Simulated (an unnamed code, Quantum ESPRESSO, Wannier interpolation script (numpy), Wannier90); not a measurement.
## MgCd: intrinsic spin Hall effect

How well does MgCd turn a charge current into a spin current?

Method: PBE, plane waves, spinors with spin–orbit coupling; Wannier interpolation on the unnamed code's states.

## (1) The structure

The structure is hexagonal, space group P-6m2 (No. 187). The conventional cell has a = 3.168 Å, b = 3.168 Å, c = 4.933 Å, α = 90.00°, β = 90.00°, γ = 120.00°. Nearest to Mg lie 6 Cd at 3.07 Å and 6 Mg at 3.17 Å. Nearest to Cd lie 6 Mg at 3.07 Å and 6 Cd at 3.17 Å. Farther neighbours are not listed.

The cell is taken from the Materials Project. The cell comes from a database of computed structures and need not be a phase that has been made.

## (2) Self-consistent run

A spin Hall current needs spin–orbit coupling here, so the states are spinors from the start. The run fixes the density and the energy scale for the windows of the Wannier step. A path through the zone is solved too, as a test for the model.

input.yaml reads:

```yaml
crystal:
  lattice:
    - [3.1683433361, 0.0, 0.0]
    - [-1.5841716681, 2.743865817, 0.0]
    - [0.0, 0.0, 4.93269306]
  atoms:
    - { symbol: Mg, position: [0.0, 0.0, 0.5] }
    - { symbol: Cd, position: [0.66666667, 0.33333333, 0.0] }
kpoints:
  mp_grid: { grid: [8, 8, 4] }
  band_path:
    path:
      - [0.0, 0.0, 0.0]
      - [0.5, 0.0, 0.0]
      - [0.3333333333, 0.3333333333, 0.0]
      - [0.0, 0.0, 0.0]
      - [0.0, 0.0, 0.5]
      - [0.5, 0.0, 0.5]
    npoints: 15
scf:
  occupations: { method: fermi_dirac, width: 0.05 }
  n_extra_bands: 14
  max_iter: 120
hamiltonian:
  xc: pbe
magnetization:
  noncollinear: true
  spin_orbit: true
output:
  write_bands: true
  eigenvalues: true
checkpoint:
  write: ck
```

On the command line:

```sh
$ dft run input.yaml --threads 2 --pin off --max-ram 6144MiB --backend cpu --events-out ev --progress --plain --runs-dir out
```

Numbers of over 12 decimals in the logs are rounded to 6 here.

Log:

```text
scf.n_extra_bands = 14 over 30 filled bands (N_el = 30.0): the run solves 44 bands
Engine: dft, aarch64-unknown-linux-gnu
Pseudopotentials: kind: paw_fr
Pseudopotential: Mg, paw_fr, valence charge 10, recommended cutoff 420 eV (normal), Mg.paw#standard-fr
Pseudopotential: Cd, paw_fr, valence charge 20, recommended cutoff 420 eV (normal), Cd.paw#standard-fr
Functional definition: PBE
  parameter kappa = 0.804
  parameter beta = 0.066725
  exchange = pbe_x(kappa = kappa, mu = beta*pi^2/3)
  correlation = pbe_c(beta = beta)
non-collinear run that drives no moment, with spin-orbit: no starting moment large enough to seed its density (crystal.atoms[].spin), no starting occupations that ask for one, no magnetisation constraint and no magnetic field, so the semilocal B_xc is pinned to zero
Crystal: 2 atoms, lattice volume = 42.882 Å³
Basis set: ecut = 420 eV, 857 PW (Γ)
Bands: 44, of which v1, the nominal top of the filled ones, is band 30 counted from 1 (29 counted from 0)
Symmetry: 12 space group operations + 12 with time reversal
Magnetic group: BNS 187.210 (UNI 1440), of the structure as read, at distance tolerance 3.5e-5 Å
k-points: 30 of 256 (time reversal used)
Projection manifold: j_resolved (fully-relativistic pseudo-atomic orbitals)
Non-local potential: Mg, projectors of the file, l = 0: 3, l = 1: 4, l = 2: 2
Non-local potential: Cd, projectors of the file, l = 0: 3, l = 1: 4, l = 2: 4, l = 3: 2
PAW form: soft (Blöchl's): semilocal exchange-correlation on the pseudo side does not see the compensation charge
PAW one-centre angular grid: Mg, 110 points (default); XC on 96 Gauss nodes
PAW one-centre angular grid: Cd, 590 points (default); XC on 64 Gauss nodes
Initial density: superposition of atomic densities (chi_scale 0.1, normalization cell, long waves kept (reshape's long-wave potential 0.01 eV rms))
Initial wavefunctions: pseudopotential atomic-orbital guess
Functional: x = pbe(κ = 0.804, μ = 0.219515), c = pbe(β = 0.066725)
SCF iter   1: F=—  HF=-10181.608858 eV  |F-HF|=—  |Δ(HF+E_count)|=         —  Δρ=4.57e-2  dr2=1.72e0  dr2_m=0.00e0 (ungated)  ethr=3.10e-3  |M|=0.00e0 ∫|m|=0.00e0 μB  |m|>n=0.0e0 m-floor=0.0e0 τ_xc=0.0e0  β_m=0.30  ⟨swp⟩=7.7  Hψ=6320  notcnv=0  defer=47
preconditioner: auto → none  [insulator: Δε(μ)=0.145 eV  Ē_g=13.084 eV  σ=0.050 eV  W_gap=0.62  n_scr=10 (ndim 8)  ℏωp=21.2 eV  f_vac=0.000  D(μ)=0.98/eV (n_scr^D=2)  ε∞_Penn≈3.6]
SCF iter   2: F=—  HF=-10181.116309 eV  |F-HF|=—  |Δ(HF+E_count)|=   4.93e-1  Δρ=1.42e-2  dr2=6.64e-2  dr2_m=0.00e0 (ungated)  ethr=3.10e-3  |M|=0.00e0 ∫|m|=0.00e0 μB  |m|>n=0.0e0 m-floor=0.0e0 τ_xc=0.0e0  β_m=0.32  ⟨swp⟩=2.7  Hψ=2245  notcnv=0  defer=220
SCF iter   3: F=—  HF=-10181.111967 eV  |F-HF|=—  |Δ(HF+E_count)|=   4.34e-3  Δρ=8.92e-3  dr2=2.04e-2  dr2_m=0.00e0 (ungated)  ethr=2.21e-4  |M|=0.00e0 ∫|m|=0.00e0 μB  |m|>n=0.0e0 m-floor=0.0e0 τ_xc=0.0e0  β_m=0.59  ⟨swp⟩=2.1  Hψ=1742  notcnv=0  defer=220
SCF iter   4: F=—  HF=-10181.113832 eV  |F-HF|=—  |Δ(HF+E_count)|=   1.87e-3  Δρ=9.85e-4  dr2=2.91e-4  dr2_m=0.00e0 (ungated)  ethr=6.80e-5  |M|=0.00e0 ∫|m|=0.00e0 μB  |m|>n=0.0e0 m-floor=0.0e0 τ_xc=0.0e0  β_m=0.57  ⟨swp⟩=3.0  Hψ=2189  notcnv=0  defer=220
SCF iter   5: F=—  HF=-10181.113821 eV  |F-HF|=—  |Δ(HF+E_count)|=   1.10e-5  Δρ=2.44e-4  dr2=1.60e-5  dr2_m=0.00e0 (ungated)  ethr=9.70e-7  |M|=0.00e0 ∫|m|=0.00e0 μB  |m|>n=0.0e0 m-floor=0.0e0 τ_xc=0.0e0  β_m=0.68  ⟨swp⟩=2.4  Hψ=1812  notcnv=0  defer=220
SCF iter   6: F=—  HF=-10181.113830 eV  |F-HF|=—  |Δ(HF+E_count)|=   8.61e-6  Δρ=3.46e-5  dr2=5.46e-7  dr2_m=0.00e0 (ungated)  ethr=5.35e-8  |M|=0.00e0 ∫|m|=0.00e0 μB  |m|>n=0.0e0 m-floor=0.0e0 τ_xc=0.0e0  β_m=0.69  ⟨swp⟩=2.0  Hψ=1244  notcnv=0  defer=220
SCF iter   7: F=-10181.113830 eV  HF=-10181.113830 eV  |F-HF|=3.87e-10  |Δ(HF+E_count)|=   7.33e-8  Δρ=4.67e-6  dr2=7.38e-9  dr2_m=0.00e0 (ungated)  ethr=3.33e-10  |M|=0.00e0 ∫|m|=0.00e0 μB  |m|>n=0.0e0 m-floor=0.0e0 τ_xc=0.0e0  ⟨swp⟩=9.4  Hψ=5291  notcnv=0
SCF 1 converged in 7 iterations: F = -10181.113830 eV  dr2 = 7.38e-9
  greatest PAW one-centre occupation: 1.000 electrons in one spin orbital (limit 2), on the Cd atom at site 1 (counted from 0), in its partial waves of l = 0
NSCF: frozen V_eff on 76 k-points
SCF converged after 7 iterations
Magnetization: |M| = 0.0000 μB,  M = (+0.0000, +0.0000, +0.0000) μB
Absolute magnetization: 0.0000 μB (∫|m|)
  site 0: m = (+0.0000, +0.0000, +0.0000) μB, |m| = 0.0000 μB  (R = 1.27 Å)
  site 1: m = (+0.0000, +0.0000, +0.0000) μB, |m| = 0.0000 μB  (R = 1.27 Å)
Free energy (F): -10181.113830 eV
Harris-Foulkes:  -10181.113830 eV  (|F-HF|=3.87e-10)
Internal energy: -10181.107610 eV  (E = F + TS)
E sigma→0 (E₀):  -10181.110720 eV
Entropy (-TS):   -0.006220 eV (-3.110 meV/atom)
Fermi energy:    10.639097 eV
--- Per-component energies (eV) ---
  E_band       = -786.743106
  E_kinetic    = 580.250266
  E_local      = -4896.447163  (includes V_loc(G=0)·N_el)
  E_nonlocal   = 125.236755
  E_hartree    = 2114.225774
  E_xc         = -206.227968
  E_vxc        = -259.750171  (∫ρ·V_xc dr)
  E_paw        = -4375.459181  (= ΣΔE_a)
  E_vpaw       = -564.485147  (= ΣTr[D̂ρ^β])
  E_aug_tail   = 0.000008  (compensation charges beyond the density's cutoff)
  E_ewald      = -3522.686102
  E_smearing   = -0.006220  (= −TS)
  E_closure    = 0.000000  (closes the sum)
  Σ components = -10181.113830   (vs F -10181.113830, Δ=0.00e0)
--- Band table (eV; the first three rows and the last of 30) ---
  k-point 0: bands = [... 26 lower, 2.3715, 2.3715, 8.6714, 8.6714, 9.8154, 9.8154, 21.1856, 21.1856, ... 10 higher]
  k-point 1: bands = [... 26 lower, 2.7809, 2.7809, 6.3236, 6.3236, 12.8351, 12.8351, 21.4622, 21.4622, ... 10 higher]
  k-point 2: bands = [... 26 lower, 3.6706, 3.6706, 4.6180, 4.6180, 16.1431, 16.1431, 17.9787, 17.9787, ... 10 higher]
  k-point 29: bands = [... 26 lower, 9.9542, 9.9729, 10.1228, 10.1367, 10.3671, 10.3815, 11.4788, 11.4797, ... 10 higher]
```

It took 16 s on 2 threads of Arm Neoverse V1, shared host; peak memory 0.42 GiB; 32 s of CPU time.

Reading the cycles: dr2 is the Hartree energy of the density residual (eV), the measure of convergence; HF is the Harris–Foulkes estimate of the energy, which meets the free energy F at convergence.

Read from the output:

| Property | Result |
| --- | --- |
| Fermi energy | 10.64 eV |

The run, held to time reversal, converged; its Fermi energy lies at 10.64 eV on this program's zero.

## (3) Overlaps and projections

Hall sums need up to millions of k-points, far too many to solve directly. Wannier functions carry the Hamiltonian from a coarse mesh to any point. States in the frozen window are kept exactly on the mesh, and the wide outer window gives the s and p orbitals states to project on.

Trial orbitals: Mg 3s, Mg 3p, Cd 5s, Cd 5p and Cd 4d (26 spinor functions). The windows are counted from the Fermi energy of the run before: outer to 32.2 eV above it, frozen to 3.0 eV.

input.yaml, the sections that differ from step 2:

```yaml
kpoints:
  mp_grid: { grid: [8, 8, 4] }
checkpoint:
  read: ck
output:
  wannier:
    kmesh: [5, 5, 3]
    projections:
      - { species: Mg, l: s, shell: 3 }
      - { species: Mg, l: p, shell: 3 }
      - { species: Cd, l: s, shell: 5 }
      - { species: Cd, l: p, shell: 5 }
      - { species: Cd, l: d, shell: 4 }
    seedname: w
    disentanglement:
      window: [0.81, 42.87]
      frozen_window: [0.81, 13.64]
      conv_tol: 1.0e-07
      mix: 1.0
    minimise: true
    conv_tol: 1.0e-05
    max_iter: 1500
    write_tb: true
# crystal, scf, hamiltonian, magnetization: as in step 2
```

Log:

```text
Mg: the file doesn't list 3p, so it is added from the neutral free atom; the dataset's partial waves leave at most 1.8e-2 of an orbital's norm unspanned inside its sphere
Cd: the file doesn't list 5p, so it is added from the neutral free atom; the dataset's partial waves leave at most 1.4e-2 of an orbital's norm unspanned inside its sphere
[...]
Crystal: 2 atoms, lattice volume = 42.882 Å³
Basis set: ecut = 420 eV, 857 PW (Γ)
Bands: 44, of which v1, the nominal top of the filled ones, is band 30 counted from 1 (29 counted from 0)
Symmetry: 12 space group operations + 12 with time reversal
[...]
k-points: 30 of 256 (time reversal used)
Projection manifold: j_resolved (fully-relativistic pseudo-atomic orbitals)
[...]
Stability of the state it starts from, as read at its close in the noncollinear treatment: not read negative (Ritz values of 1 − χ₀K, real part plus size of imaginary part, from 0.97 to 1.1, by its mixing steps under the symmetry group of the SCF that read it)
[...]
iter 1 solved again at ethr=1.42e-7 eV; its pass at ethr=3.10e-3 eV (dr2=4.26e-5 eV) is discarded
SCF iter   1: F=—  HF=-10181.113829 eV  |F-HF|=—  |Δ(HF+E_count)|=         —  Δρ=4.78e-6  dr2=7.54e-9  dr2_m=0.00e0 (ungated)  ethr=1.42e-7  |M|=0.00e0 ∫|m|=0.00e0 μB  |m|>n=0.0e0 m-floor=0.0e0 τ_xc=0.0e0  β_m=0.30  ⟨swp⟩=3.2  Hψ=9761  notcnv=0
eigensolver tolerance schedule: the retry pair's looser diagonalisation over-reported the residual by 5647.66 of it (diagonalisation noise at 0.35 of the residual, at the tolerance the schedule requests for it); recorded, not acted on — ethr = c·dr2/N_el stays at c = 1.0e-1
[...]
spin=Noncollinear: Kerker preconditioning applied to the charge; magnetization (m_x, m_y, m_z) channels mix plain (no charge-response kernel on spin).
SCF iter   2: F=-10181.113830 eV  HF=-10181.113830 eV  |F-HF|=8.00e-11  |Δ(HF+E_count)|=   4.26e-7  Δρ=3.71e-6  dr2=5.06e-9  dr2_m=0.00e0 (ungated)  ethr=2.51e-11  |M|=0.00e0 ∫|m|=0.00e0 μB  |m|>n=0.0e0 m-floor=0.0e0 τ_xc=0.0e0  ⟨swp⟩=5.7  Hψ=4029  notcnv=0
SCF 1 converged in 2 iterations: F = -10181.113830 eV  dr2 = 5.06e-9
[...]
NSCF: frozen V_eff on 14 k-points
the Wannier pass solved 14 of the 75 points of its mesh, and has the states at the others by symmetry: states obtained by the crystal's operations at points that were solved too leave a residual of 7.57e-13 eV (read by the count's bands and the next), within 8.33e-6 eV
[...]
SCF converged after 2 iterations
Magnetization: |M| = 0.0000 μB,  M = (+0.0000, +0.0000, +0.0000) μB
Absolute magnetization: 0.0000 μB (∫|m|)
  site 0: m = (+0.0000, +0.0000, +0.0000) μB, |m| = 0.0000 μB  (R = 1.27 Å)
  site 1: m = (+0.0000, +0.0000, +0.0000) μB, |m| = 0.0000 μB  (R = 1.27 Å)
Free energy (F): -10181.113830 eV
[...]
Internal energy: -10181.107610 eV  (E = F + TS)
E sigma→0 (E₀):  -10181.110720 eV
Entropy (-TS):   -0.006220 eV (-3.110 meV/atom)
Fermi energy:    10.639096 eV
[...]
--- Band table (eV; the first three rows and the last of 30) ---
  k-point 0: bands = [... 26 lower, 2.3715, 2.3715, 8.6714, 8.6714, 9.8154, 9.8154, 21.1856, 21.1856, ... 10 higher]
  k-point 1: bands = [... 26 lower, 2.7809, 2.7809, 6.3236, 6.3236, 12.8351, 12.8351, 21.4622, 21.4622, ... 10 higher]
  k-point 2: bands = [... 26 lower, 3.6706, 3.6706, 4.6180, 4.6180, 16.1431, 16.1431, 17.9787, 17.9787, ... 10 higher]
  k-point 29: bands = [... 26 lower, 9.9542, 9.9729, 10.1228, 10.1367, 10.3671, 10.3815, 11.4788, 11.4797, ... 10 higher]
Wannier search: line search 1 of at most 1500: gauge-dependent spread (as the search counts it) 17.4770715 Å², largest recent change 7.7e0 Å² and fall left 2.1e-1 Å² against conv_tol 1.0e-5 Å², 0 stops escaped
WARN: <dir> by an estimate from the overlaps, the levels of the selected subspace lie 0.054 eV from the frozen bands on average, midway between mesh points. Up to 0.02 eV counts as a good interpolation. More projections, another frozen window or a finer output.wannier.kmesh can bring them closer
WARN: <dir> 124 periodic images of 124 elements of H(R) lie 4.88e-4 to 1.95e-3 Å beyond their element's nearest image, near the 9.77e-4 Å window within which an element is shared among its images; whether they share it moves the interpolated H(k) by 2.6e-2 eV (Frobenius norm, root mean square over the Brillouin zone); at the model's own mesh points H(k) does not change
```

Run time: 41 s. Hardware: 2 threads; peak memory 0.6 GiB; 78 s of CPU time.

Read from the output:

```yaml
gauge_invariant_spread: 25.31 Å²
total_spread: 33.14 Å²
line_searches_of_the_spread: 81
subspace_iterations: 232
mean_miss_of_frozen_states_between_mesh_points: 0.05363 eV
```

## (4) Sums over the zone

The spin Berry curvature peaks sharply where spin–orbit coupling splits states near the Fermi energy, so the sum is repeated on finer meshes, and a temperature smooths the occupation step.

A script picks the subspace from the projections, lowers the spread by a short descent, and takes spin and orbital operators from the orthonormalised projections. Pairs of states closer than 0.02 eV are damped in the spin and orbital sums (the key broadening serves the optics alone). Meshes are rounded to multiples of the Wannier mesh, and the results are averaged over the point group, which imposes its zeros and equalities. The tops of the windows are set anew from the energies on the Wannier mesh. 

berry.in reads:

```
seed = w
model = projections
fermi_energy = 10.63910
temperature = 300
threads = 2
electrons = 14
meshes = 35 35 21  75 75 45  110 110 66
reduce_mesh = true
outer_window = 0.81 42.27
frozen_window = 0.81 13.64
subspace_iterations = 15
spread_steps = 150
start = atomic
broadening = 0.1
plane = -0.5 -0.5 -0.0  1 0 0  0 1 0
plane_points = 61
node_window = 0.2
node_mesh = 14
bands_file = bands.tsv
path = 0 0 0  0.5 -0 0  0.33333333 0.33333333 0  0 0 0  0 0 0.5  0.5 -0 0.5
check_window = 1.5
```

On the command line:

```sh
$ python berry.py berry.in
```

Log:

```text
Wannier interpolation of Berry-phase quantities

 bands 82, functions 26, k-points 75 (5 5 3), neighbours 8
 states in the outer window: 58 to 64; frozen: 14 to 20
 subspace: Omega_I = 24.6534 A^2 after 15 iterations; least singular value of the projections 1.46e-01; spread descent 150 steps; share on the trial orbitals 0.9873
 total spread 32.5484 A^2
   n      centre (A)                     spread (A^2)
   1    0.6601   -0.3826    2.6315     1.6842
   2    0.6623   -0.3823    2.6277     1.6853
   3    0.0012    0.0011    1.9563     1.7354
   4   -0.0014    0.0011    1.9604     1.7366
   5   -0.6615   -0.3811    2.6290     1.6834
   6   -0.6618   -0.3823    2.6302     1.6805
[...]
sums are averaged over 24 operations of the point group (12 with time reversal)
 Fermi level of the model for 14 electrons at 300 K: 10.4407 eV (-198 meV from the typed one)

 bands on the path within 1.5 eV of the Fermi level: miss against the run's own, r.m.s. 161.7 meV, largest 513 meV (287 levels)
 model ready after 19 s

 anomalous Hall conductivity at the Fermi level (S/cm)
   mesh            T = 0: yz          zx          xy    |  T: yz          zx          xy       seconds   points summed
   35   35   21          0.0         0.0         0.0  |         0.0         0.0         0.0      18.6     25725
   75   75   45          0.0         0.0         0.0  |         0.0         0.0         0.0      11.7     16200
  110  110   66          0.0         0.0         0.0  |         0.0         0.0         0.0      34.2     46800
 mesh 35 35 21: spin Hall z:xy x:yz y:zx    -116.7       1.3       2.0; orbital    -257.5    -610.8    -168.3; Nernst   0.000   0.000   0.000
 mesh 75 75 45: spin Hall z:xy x:yz y:zx    -187.3     -33.0      86.7; orbital    -228.3    -608.9    -196.1; Nernst   0.000   0.000   0.000
 mesh 110 110 66: spin Hall z:xy x:yz y:zx    -178.5     -37.3      76.7; orbital    -235.0    -608.9    -187.6; Nernst   0.000   0.000   0.000
 largest part removed by the averaging on the shifted mesh 35 35 21 (noise of model and mesh): ahc 12, shc 36, ohc 43

 at the Fermi level, T = 300 K: states below 14.000, density of states 0.600 /eV a cell
[...]
plasma energies xx yy zz (eV):    7.075    7.075    7.993
[...]
spin Hall conductivity ((hbar/e) S/cm); rows current, columns field
   x         0.0        0.0        0.0
             0.0        0.0      -37.3
             0.0      -76.7        0.0
   y         0.0        0.0       37.3
             0.0        0.0        0.0
            76.7        0.0        0.0
   z         0.0     -178.5        0.0
           178.5        0.0        0.0
             0.0        0.0        0.0
 orbital (atom-centred) Hall conductivity ((hbar/e) S/cm); rows current, columns field
   x         0.0        0.0        0.0
             0.0        0.0     -608.9
             0.0      187.6        0.0
   y         0.0        0.0      608.9
             0.0        0.0        0.0
          -187.6        0.0        0.0
   z         0.0     -235.0        0.0
           235.0        0.0        0.0
             0.0        0.0        0.0
[...]
curvature map on 61 x 61 points: largest |Omega| x y z (A^2)       19.6       92.4        9.2

 touching points of neighbouring bands within 0.2 eV: 6 found (2 s; the search isn't exhaustive)
    k (fractional)              lower band  E-EF (eV)  Chern number
  -0.0075  -0.0279  -0.0642       15      -0.009 line or unresolved
  -0.2000   0.2000   0.0000       15       0.045 line or unresolved
   0.2000  -0.2000   0.0000       15       0.045 line or unresolved
   0.0000  -0.2000   0.0000       15       0.045 line or unresolved
  -0.2019   0.0141  -0.0007       15       0.019 line or unresolved
   0.3769  -0.1938  -0.0545       13       0.081 line or unresolved

 done after 89 s
```

It took 89 s on 2 threads; peak memory 0.35 GiB.

The model misses the run's bands near the Fermi energy by more than 50 meV r.m.s. or 400 meV, so its sums are not taken as properties.

Numbers from this step:

```yaml
least_singular_value_of_the_projections: 0.1455
miss_along_the_path_near_the_fermi_energy_r_m_s: 0.1617 eV
miss_along_the_path_near_the_fermi_energy_largest: 0.5130 eV
```

(Continued in part 2 of 2.)

[Logs and program files are shortened in this print: banners, set-up blocks, solver, clock and traceback lines can be left out without a mark of their own.]

[Logs are printed without paths, hosts, clocks, repeated set-up lines and the standing remarks that a program may print on its own settings, such as how far it seeks lower states.]

[Hosts, paths, dates, database ids (printed as entryN), source tags and the programs' standing remarks are cut or masked in the printed files.]

[Where a cell is said to come from a database of computed structures, the database is the Materials Project.]

[Lattice constants of own cells that a recipe calls measured were typed without a cited source.]

[This study's Quantum ESPRESSO runs used version 7.5.]
